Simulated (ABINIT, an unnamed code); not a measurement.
Planning a run of ABINIT 10.8.3 on BiTeI (P3m1). The input:

```
acell 3*1.0 Angstrom
rprim 
  4.339000001720 -0.000000000399 0.000000000000
  -2.169500000514 3.757684228710 0.000000000000
  0.000000000000 0.000000000000 6.854000000000
ntypat 3
znucl 83 52 53
natom 3
typat 1 2 3
xred 
  -0.000000000000 -0.000000000000 0.921045105949
  0.666666666667 0.333333333333 0.674954292903
  0.333333333333 0.666666666667 0.223300591148
pp_dirpath "pseudos"
pseudos "Bi.upf, Te.upf, I.upf"
ecut 39
ngkpt 3 3 2
nshiftk 1
shiftk 0 0 0
kptopt 1
chksymbreak 0
istwfk *1
occopt 1
irdwfk 1
optdriver 4
nband 259
gwcalctyp 0
ecutsigx 39
symsigma 1
nkptgw 2
kptgw 
  0.0000000000 0.0000000000 0.5000000000
  0.0000000000 0.0000000000 0.0000000000
bdgw 
  30 35
  30 35
ecuteps 6.5
irdscr 1
ppmodel 1
indata_prefix "in"
outdata_prefix "out"
tmpdata_prefix "tmp"
```

```sh
OMP_NUM_THREADS=1 mpirun -n 8 abinit run.abi > log
```

How long will it take on 8 MPI ranks of Arm Neoverse N1, shared host, and how much memory?

It took 98 s; on shared hardware allow 49 s to 3.3 min. Peak host memory was 3.2 GiB.

[Paths, hosts, dates, memory and timing lines, banners, echoed tables and standing remarks are left out of the program output.]

[Logs are printed without paths, hosts, clocks, repeated set-up lines and the standing remarks that a program may print on its own settings, such as how far it seeks lower states.]

[Runs of the session that timed out or met a known fault of the program may be left out.]

[Hosts, paths, dates, database ids (printed as entryN), source tags and the programs' standing remarks are cut or masked in the printed files.]

[G0W0 gaps are taken among the corrected bands and points alone; a level outside them can change the order at an edge.]

[Where the unnamed code stands beside ABINIT at settings called matched, ABINIT's density can come from a denser mesh and the files from another edition; pairs whose starting gaps differed by over 0.03 eV were left out, so agreement reads better than it is.]
